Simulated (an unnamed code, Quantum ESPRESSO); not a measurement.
# H4C (I-43m): phonons by linear response

Aim: the phonon dispersion of H4C (I-43m), checked by a second program.

Calculated with Quantum ESPRESSO 7.5; DFT LDA, scalar-relativistic, plane waves, JTH PAW pseudopotentials.

### Step 1. Set-up

It takes space group I-43m (No. 217, cubic). The conventional cell has a = 4.958 Å, b = 4.958 Å, c = 4.958 Å, α = 90.00°, β = 90.00°, γ = 90.00°. Nearest to H lie 1 C at 1.09 Å. C has 4 H at 1.09 Å nearest. Farther neighbours are not listed.

As a file:

```cif
data_structure
_symmetry_space_group_name_H-M 'P 1'
_symmetry_Int_Tables_number 1
_cell_length_a 4.2936
_cell_length_b 4.2936
_cell_length_c 4.2936
_cell_angle_alpha 70.529
_cell_angle_beta 109.471
_cell_angle_gamma 70.529
_cell_volume 60.93
loop_
_atom_site_label
_atom_site_type_symbol
_atom_site_fract_x
_atom_site_fract_y
_atom_site_fract_z
_atom_site_occupancy
H1 H 0.00000 0.00000 0.25369 1
H2 H 0.00000 0.74631 0.00000 1
H3 H 0.74631 0.25369 0.74631 1
H4 H 0.25369 0.00000 0.00000 1
C5 C 0.00000 0.00000 0.00000 1
```

### Step 2. A probe with smearing

A cheap run with smearing and empty bands tells whether the crystal has a gap, which decides between fixed occupations and smearing later on.

Contents of probe.in:

```
 &control
    calculation='scf',
    prefix='x',
    outdir='./tmp',
    pseudo_dir='./pseudo',
    tprnfor=.true.,
    tstress=.true.,
    verbosity='high',
 /
 &system
    ibrav=3,
    celldm(1)=9.36897746,
    nat=5,
    ntyp=2,
    ecutwfc=50.0,
    ecutrho=250.0,
    occupations='smearing',
    smearing='gaussian',
    degauss=0.01,
 /
 &electrons
    conv_thr=1.0d-07,
    mixing_beta=0.7,
    electron_maxstep=100,
 /
ATOMIC_SPECIES
 H       1.0080  H.upf
 C      12.0110  C.upf
ATOMIC_POSITIONS crystal
 H      0.000000000   0.000000000   0.253687130
 H      0.000000000   0.746312870   0.000000000
 H      0.746312870   0.253687130   0.746312870
 H      0.253687130   0.000000000   0.000000000
 C      0.000000000   0.000000000   0.000000000
K_POINTS automatic
 6 6 6 0 0 0
```

Command:

```sh
$ OMP_NUM_THREADS=1 mpirun -n 4 pw.x -nk 4 -in probe.in > probe.out
```

Log:

```text
[banners, grids, parts of the stress and lines that vanish by symmetry left out]
Program PWSCF v.7.5
     file H.upf: wavefunction(s)  1S 0S 0P renormalized
     file C.upf: wavefunction(s)  0S 2P 0P renormalized
[...]
kinetic-energy cutoff     =      50.0000  Ry
     charge density cutoff     =     250.0000  Ry
     scf convergence threshold =      1.0E-07
[...]
Exchange-correlation= SLA PW NOGX NOGC
                           (   1   4   0   0   0   0   0)
[...]
24 Sym. Ops. (no inversion) found
[...]
(     0          1          0      )
                  (     0          0          1      )
[...]
(  0.0000000  1.0000000  0.0000000 )
                  (  0.0000000  0.0000000  1.0000000 )
[...]
(     1         -1          1      )
                  (     1          0          0      )
[...]
(  0.0000000  0.0000000  1.0000000 )
                  (  0.0000000 -1.0000000  0.0000000 )
[...]
number of k points=    16  Gaussian smearing, width (Ry)=  0.0100
[...]
End of self-consistent calculation
[...]
the Fermi energy is    -2.9720 ev
!    total energy              =     -22.47418664 Ry
[...]
convergence has been achieved in   8 iterations
[...]
atom    1 type  1   force =    -0.00765627   -0.00765627    0.00765627
     atom    2 type  1   force =     0.00765627   -0.00765627   -0.00765627
     atom    3 type  1   force =    -0.00765627    0.00765627   -0.00765627
     atom    4 type  1   force =     0.00765627    0.00765627    0.00765627
     atom    5 type  2   force =    -0.00000000   -0.00000000    0.00000000
[...]
Total force =     0.026522     Total SCF correction =     0.000049
[...]
total   stress  (Ry/bohr**3)                   (kbar)     P=        5.65
[...]
XML data file, charge density, pseudopotentials, collected wavefunctions

   JOB DONE.
```

The job ended after 2.5 s (4 MPI ranks of Arm Neoverse V2, shared host; 9.4 s of CPU time).

Numbers from this step:

```
volume per atom   : 12.19 Å³
pressure          : 0.5650 GPa
gap on the k-mesh : 7.289 eV
```

A gap of 7.3 eV opens on this mesh, so the crystal is taken as an insulator; the start stands at 0.57 GPa.

### Step 3. Relaxing the cell and atoms

Frequencies change by per cents with a per cent of volume, so the structure is first brought to rest at this level of theory.

Contents of relax.in:

```
 &control
    calculation='vc-relax',
    prefix='x',
    outdir='./tmp',
    pseudo_dir='./pseudo',
    tprnfor=.true.,
    tstress=.true.,
    forc_conv_thr=2.0d-05,
    etot_conv_thr=1.0d-07,
    nstep=40,
 /
 &system
    ibrav=3,
    celldm(1)=9.36897746,
    nat=5,
    ntyp=2,
    ecutwfc=50.0,
    ecutrho=250.0,
    occupations='fixed',
    nbnd=6,
 /
 &electrons
    conv_thr=1.0d-11,
    mixing_beta=0.7,
    electron_maxstep=100,
 /
 &ions
 /
 &cell
    press_conv_thr=0.1,
 /
ATOMIC_SPECIES
 H       1.0080  H.upf
 C      12.0110  C.upf
ATOMIC_POSITIONS crystal
 H      0.000000000   0.000000000   0.253687130
 H      0.000000000   0.746312870   0.000000000
 H      0.746312870   0.253687130   0.746312870
 H      0.253687130   0.000000000   0.000000000
 C      0.000000000   0.000000000   0.000000000
K_POINTS automatic
 6 6 6 0 0 0
```

Command:

```sh
$ OMP_NUM_THREADS=1 mpirun -n 4 pw.x -nk 4 -in relax.in > relax.out
```

Log:

```text
[banners, grids, parts of the stress and lines that vanish by symmetry left out]
[banner, memory and clock lines left out]
Program PWSCF v.7.5

[...]
kinetic-energy cutoff     =      50.0000  Ry
     charge density cutoff     =     250.0000  Ry
     scf convergence threshold =      1.0E-11
[...]
energy convergence thresh.=      1.0E-07
     force convergence thresh. =      2.0E-05
     press convergence thresh. =      1.0E-01
     Exchange-correlation= SLA PW NOGX NOGC
                           (   1   4   0   0   0   0   0)
[...]
24 Sym. Ops. (no inversion) found
[...]
number of k points=    16
[...]
End of self-consistent calculation
[...]
highest occupied, lowest unoccupied level (ev):    -6.5606    0.7280
!    total energy              =     -22.47418665 Ry
[...]
convergence has been achieved in  11 iterations
[...]
atom    1 type  1   force =    -0.00764194   -0.00764194    0.00764194
     atom    2 type  1   force =     0.00764194   -0.00764194   -0.00764194
     atom    3 type  1   force =    -0.00764194    0.00764194   -0.00764194
     atom    4 type  1   force =     0.00764194    0.00764194    0.00764194
     atom    5 type  2   force =    -0.00000000   -0.00000000    0.00000000
     Total force =     0.026472     Total SCF correction =     0.000001
[...]
total   stress  (Ry/bohr**3)                   (kbar)     P=        5.71
[...]
number of bfgs steps    =   0
[...]
CELL_PARAMETERS (alat=  9.36897746)
[...]
ATOMIC_POSITIONS (crystal)
H                0.0000000000       -0.0000000000        0.2553184585
H               -0.0000000000        0.7446815415        0.0000000000
H                0.7446815415        0.2553184585        0.7446815415
H                0.2553184585        0.0000000000       -0.0000000000
[...]
New effective cutoffs (rho, wfc):  248.68   49.90
[...]
End of self-consistent calculation
[...]
highest occupied, lowest unoccupied level (ev):    -6.5244    0.7038
!    total energy              =     -22.47461738 Ry
[...]
convergence has been achieved in  10 iterations
[...]
atom    1 type  1   force =    -0.00168810   -0.00168810    0.00168810
     atom    2 type  1   force =     0.00168810   -0.00168810   -0.00168810
     atom    3 type  1   force =    -0.00168810    0.00168810   -0.00168810
     atom    4 type  1   force =     0.00168810    0.00168810    0.00168810
     atom    5 type  2   force =    -0.00000000    0.00000000   -0.00000000
     Total force =     0.005848     Total SCF correction =     0.000001
[...]
total   stress  (Ry/bohr**3)                   (kbar)     P=       -4.48
[...]
number of bfgs steps    =   1
[...]
CELL_PARAMETERS (alat=  9.36897746)
[...]
ATOMIC_POSITIONS (crystal)
[...]
New effective cutoffs (rho, wfc):  249.09   49.98
[...]
End of self-consistent calculation
[...]
highest occupied, lowest unoccupied level (ev):    -6.5074    0.7098
!    total energy              =     -22.47469145 Ry
[...]
convergence has been achieved in   8 iterations
[...]
atom    1 type  1   force =    -0.00060426   -0.00060426    0.00060426
     atom    2 type  1   force =     0.00060426   -0.00060426   -0.00060426
     atom    3 type  1   force =    -0.00060426    0.00060426   -0.00060426
     atom    4 type  1   force =     0.00060426    0.00060426    0.00060426
[...]
total   stress  (Ry/bohr**3)                   (kbar)     P=       -3.33
[...]
number of bfgs steps    =  15
[...]
highest occupied, lowest unoccupied level (ev):    -4.2671    3.3207
!    total energy              =     -22.48205697 Ry
[...]
convergence has been achieved in   9 iterations
[...]
Total force =     0.003875     Total SCF correction =     0.000001
[...]
total   stress  (Ry/bohr**3)                   (kbar)     P=       -2.26
[...]
number of bfgs steps    =  16
[...]
highest occupied, lowest unoccupied level (ev):    -4.2990    3.2884
!    total energy              =     -22.48207017 Ry
[...]
convergence has been achieved in   6 iterations
[...]
atom    4 type  1   force =    -0.00054204   -0.00054204   -0.00054204
     atom    5 type  2   force =    -0.00000000    0.00000000   -0.00000000
     Total force =     0.001878     Total SCF correction =     0.000000
[...]
total   stress  (Ry/bohr**3)                   (kbar)     P=       -1.03
[...]
number of bfgs steps    =  17
[...]
New effective cutoffs (rho, wfc):  338.69   67.96
[...]
highest occupied, lowest unoccupied level (ev):    -4.3355    3.2503
!    total energy              =     -22.48207482 Ry
[...]
convergence has been achieved in   9 iterations
[...]
atom    1 type  1   force =    -0.00002694   -0.00002694    0.00002694
     atom    2 type  1   force =     0.00002694   -0.00002694   -0.00002694
     atom    3 type  1   force =    -0.00002694    0.00002694   -0.00002694
     atom    4 type  1   force =     0.00002694    0.00002694    0.00002694
[...]
Total force =     0.000093     Total SCF correction =     0.000000
[...]
total   stress  (Ry/bohr**3)                   (kbar)     P=        0.10
[...]
number of bfgs steps    =  18
[...]
CELL_PARAMETERS (alat=  9.36897746)
[...]
ATOMIC_POSITIONS (crystal)
[...]
New effective cutoffs (rho, wfc):  338.64   67.95
[...]
End of self-consistent calculation
[...]
highest occupied, lowest unoccupied level (ev):    -4.3366    3.2485
!    total energy              =     -22.48207484 Ry
[...]
convergence has been achieved in   5 iterations
[...]
Total force =     0.000029     Total SCF correction =     0.000000
[...]
total   stress  (Ry/bohr**3)                   (kbar)     P=        0.03
[...]
bfgs converged in  21 scf cycles and  19 bfgs steps
[...]
End of BFGS Geometry Optimization
     Final enthalpy           =     -22.4820748379 Ry
     File ./tmp/x.bfgs deleted, as requested
[...]
CELL_PARAMETERS (alat=  9.36897746)
[...]
ATOMIC_POSITIONS (crystal)
[...]
H                0.2987415365       -0.0000000000       -0.0000000000
C               -0.0000000000        0.0000000000       -0.0000000000
[...]
Final scf calculation at the relaxed structure.
[...]
kinetic-energy cutoff     =      50.0000  Ry
     charge density cutoff     =     250.0000  Ry
     scf convergence threshold =      1.3E-13
[...]
press convergence thresh. =      1.0E-01
     Exchange-correlation= SLA PW NOGX NOGC
                           (   1   4   0   0   0   0   0)
[...]
24 Sym. Ops. (no inversion) found
[...]
number of k points=    16
[...]
c_bands:  1 eigenvalues not converged
[...]
End of self-consistent calculation
[...]
highest occupied, lowest unoccupied level (ev):    -4.3363    3.2483
!    total energy              =     -22.48163712 Ry
[...]
convergence has been achieved in  18 iterations
[...]
atom    4 type  1   force =     0.00007268    0.00007268    0.00007268
     atom    5 type  2   force =    -0.00000000   -0.00000000    0.00000000
     Total force =     0.000252     Total SCF correction =     0.000000
[...]
total   stress  (Ry/bohr**3)                   (kbar)     P=       -1.08
[...]
XML data file, charge density, pseudopotentials, collected wavefunctions
```

Elapsed: 28 s, on 4 MPI ranks.

Relaxation path:

```csv
step,energy less that of the first step (eV),largest force (eV/Å),pressure (GPa),volume (Å³)
1,0.0000,0.3403,0.57,60.93
2,-0.0059,0.0752,-0.45,61.11
3,-0.0069,0.0269,-0.64,60.96
4,-0.0083,0.0107,-0.79,60.65
5,-0.0104,0.0437,-0.93,60.19
6,-0.0134,0.0778,-1.08,59.50
7,-0.0179,0.1155,-1.26,58.47
8,-0.0247,0.1582,-1.47,56.96
9,-0.0350,0.2062,-1.74,54.74
10,-0.0507,0.2537,-2.04,51.52
11,-0.0744,0.2724,-2.20,46.92
12,-0.1025,0.1885,-1.45,40.56
13,-0.0970,0.0192,1.18,34.93
14,-0.1063,0.1240,-0.73,38.37
15,-0.1065,0.1059,-0.55,38.03
16,-0.1066,0.0936,-0.47,37.98
17,-0.1069,0.0707,-0.33,38.01
18,-0.1071,0.0498,-0.23,38.11
19,-0.1073,0.0241,-0.10,38.26
20,-0.1073,0.0012,0.01,38.45
21,-0.1073,0.0004,0.00,38.46
22,-0.1014,0.0032,-0.11,38.46
```

```csv
cell as run,before,after,change
a (Å),4.294,3.683,-14.2 %
b (Å),4.294,3.683,-14.2 %
c (Å),4.294,3.683,-14.2 %
volume (Å³/atom),12.19,7.69,-36.9 %
```

The atoms that moved most (Å, as changes of fractional coordinates times the final cell):

```csv
atom,dx,dy,dz,length
H1,-0.096,-0.096,0.096,0.166
H2,0.096,-0.096,-0.096,0.166
H3,-0.096,0.096,-0.096,0.166
H4,0.096,0.096,0.096,0.166
```

The relaxed structure:

```cif
data_structure
_symmetry_space_group_name_H-M 'P 1'
_symmetry_Int_Tables_number 1
_cell_length_a 3.6830
_cell_length_b 3.6830
_cell_length_c 3.6830
_cell_angle_alpha 70.529
_cell_angle_beta 109.471
_cell_angle_gamma 70.529
_cell_volume 38.46
loop_
_atom_site_label
_atom_site_type_symbol
_atom_site_fract_x
_atom_site_fract_y
_atom_site_fract_z
_atom_site_occupancy
H1 H 0.00000 0.00000 0.29874 1
H2 H 0.00000 0.70126 0.00000 1
H3 H 0.70126 0.29874 0.70126 1
H4 H 0.29874 0.00000 0.00000 1
C5 C 0.00000 0.00000 0.00000 1
```

The last row of the table of steps is pw.x's closing run on a basis chosen anew for the final cell, so its energy can jump.

Numbers from this step:

```yaml
volume_per_atom: 7.691 Å³
pressure: -0.1080 GPa
gap_on_the_k_mesh: 7.585 eV
```

The volume changes by -36.9 % from the cell with which this run began.

### Step 4. Self-consistent run for the response

The response is built on this ground state, so it is converged far tighter than an energy would need. With a gap, occupations are fixed, which also allows the response to an electric field.

Contents of scf.in:

```
 &control
    calculation='scf',
    prefix='x',
    outdir='./tmp',
    pseudo_dir='./pseudo',
    tprnfor=.true.,
    tstress=.true.,
 /
 &system
    ibrav=3,
    celldm(1)=8.03649611,
    nat=5,
    ntyp=2,
    ecutwfc=50.0,
    ecutrho=250.0,
    occupations='fixed',
    nbnd=6,
 /
 &electrons
    conv_thr=1.0d-12,
    mixing_beta=0.7,
    electron_maxstep=100,
 /
ATOMIC_SPECIES
 H       1.0080  H.upf
 C      12.0110  C.upf
ATOMIC_POSITIONS crystal
 H      0.000000000   0.000000000   0.298741536
 H      0.000000000   0.701258464   0.000000000
 H      0.701258464   0.298741536   0.701258464
 H      0.298741536   0.000000000   0.000000000
 C      0.000000000   0.000000000   0.000000000
K_POINTS automatic
 8 8 8 0 0 0
```

Command:

```sh
$ OMP_NUM_THREADS=1 mpirun -n 4 pw.x -nk 4 -in scf.in > scf.out
```

Log:

```text
[banners, grids, parts of the stress and lines that vanish by symmetry left out]
[banner, memory and clock lines left out]
Program PWSCF v.7.5

[...]
kinetic-energy cutoff     =      50.0000  Ry
     charge density cutoff     =     250.0000  Ry
     scf convergence threshold =      1.0E-12
[...]
Exchange-correlation= SLA PW NOGX NOGC
                           (   1   4   0   0   0   0   0)
[...]
24 Sym. Ops. (no inversion) found
[...]
number of k points=    29
[...]
End of self-consistent calculation
[...]
highest occupied, lowest unoccupied level (ev):    -4.3363    3.2483
!    total energy              =     -22.48163947 Ry
[...]
convergence has been achieved in  13 iterations
[...]
atom    1 type  1   force =    -0.00007432   -0.00007432    0.00007432
     atom    2 type  1   force =     0.00007432   -0.00007432   -0.00007432
     atom    3 type  1   force =    -0.00007432    0.00007432   -0.00007432
     atom    4 type  1   force =     0.00007432    0.00007432    0.00007432
     atom    5 type  2   force =     0.00000000    0.00000000   -0.00000000
     Total force =     0.000257     Total SCF correction =     0.000000
[...]
total   stress  (Ry/bohr**3)                   (kbar)     P=       -1.08
[...]
XML data file, charge density, pseudopotentials, collected wavefunctions
```

The job ended after 2.2 s (4 MPI ranks).

The cell stands at -0.11 GPa, close enough for phonons.

(Continued in part 2 of 4.)

[Host names and launcher messages were left out of these logs when they were recorded.]

[Logs are printed without paths, hosts, clocks, repeated set-up lines and the standing remarks that a program may print on its own settings, such as how far it seeks lower states.]

[Hosts, paths, dates, database ids (printed as entryN), source tags and the programs' standing remarks are cut or masked in the printed files.]
